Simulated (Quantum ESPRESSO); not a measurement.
Computed results, one entry a study.

MgO (Periclase): phonons by linear response. It takes space group Fm-3m (No. 225, cubic). Conventional cell: a = 4.160 Å, b = 4.160 Å, c = 4.160 Å, α = 90.00°, β = 90.00°, γ = 90.00°. Nearest to Mg lie 6 O at 2.08 Å. Nearest to O lie 6 Mg at 2.08 Å. Farther neighbours and most contacts between anions are not listed. The calculation used DFT LDA, scalar-relativistic, plane waves, PseudoDojo norm-conserving pseudopotentials in Quantum ESPRESSO 7.5, with cutoff 84 Ry, 12×12×12 k-mesh, fixed occupations, response threshold 1.00e-18, field response on, 4×4×4 q-mesh in one of its runs. The space group after relaxation is Fm-3m, the volume per atom is 9.00 Å³ and the gap on the k-mesh is 5.06 eV. The highest optical zone-centre mode (no LO-TO term) is 409.2 cm⁻¹ and the highest mode moved by the LO-TO term is 717.4 cm⁻¹. The mean high-frequency dielectric constant is 3.17. The largest Born charge in size (third of the trace) is 1.97 e. The mean static dielectric constant is 9.75, the q mesh is 4×4×4 and the lowest mode on the q mesh (acoustic ones at the zone centre apart) is 187.7 cm⁻¹. The zero-point energy per atom is 75.2 meV, the heat capacity at 300 K is 18.3 J/(mol atoms K) and the vibrational entropy at 300 K is 13.3 J/(mol atoms K). The imaginary modes on the q mesh are none. MgO (Periclase) is dynamically stable on the 4×4×4 mesh; its spectrum reaches 717 cm⁻¹. At the LDA level the optical modes of MgO (Periclase) at the zone centre (no LO-TO term) lie at 409 cm⁻¹. The database entry behind the starting cell differs from later determinations by our own check (about 0.1 % long). These are harmonic frequencies at zero temperature: anharmonic shifts and linewidths and thermal expansion are left out.

Measured cost of this study's runs, whether or not they are used above (LDA, MgO, 2 atoms), on shared hosts:

| program | run | k-mesh | cutoff | q-mesh | hardware | runs | wall time |
| --- | --- | --- | --- | --- | --- | --- | --- |
| Quantum ESPRESSO's pw.x | SCF | 8×8×8 | 84 Ry | – | 4 MPI ranks of Arm Neoverse V1 | 1 | 2.9 s |
| Quantum ESPRESSO's pw.x | cell relaxation | 10×10×10 | 101 Ry | – | 4 MPI ranks of Arm Neoverse V1 | 1 | 23 s |
| Quantum ESPRESSO's pw.x | SCF | 12×12×12 | 84 Ry | – | 4 MPI ranks of Arm Neoverse V1 | 1 | 7.3 s |
| Quantum ESPRESSO's ph.x | phonons by linear response | 12×12×12 | 84 Ry | 4×4×4 | 4 MPI ranks of Arm Neoverse V1 | 1 | 61 min |
| Quantum ESPRESSO's q2r.x | real-space force constants | 12×12×12 | 84 Ry | 4×4×4 | 1 thread of Arm Neoverse V1 | 1 | 0.48 s |
| Quantum ESPRESSO's matdyn.x | phonon dispersion | 12×12×12 | 84 Ry | 4×4×4 | 1 thread of Arm Neoverse V1 | 2 | 0.49 s each |
| Quantum ESPRESSO's matdyn.x | phonon density of states | 12×12×12 | 84 Ry | 4×4×4 | 1 thread of Arm Neoverse V1 | 1 | 12 s |
| Quantum ESPRESSO's dynmat.x | zone-centre modes, IR and Raman | 12×12×12 | 84 Ry | – | 1 thread of Arm Neoverse V1 | 3 | 0.45 s each |
| Quantum ESPRESSO's dynmat.x | zone-centre modes, IR and Raman (altered settings) | 12×12×12 | 84 Ry | – | 1 thread of Arm Neoverse V1 | 1 | 0.45 s |

Each time is that of one step. Some steps read the files of earlier runs, which need not all be listed here.

[Hosts, paths, dates, database ids (printed as entryN), source tags and the programs' standing remarks are cut or masked in the printed files.]
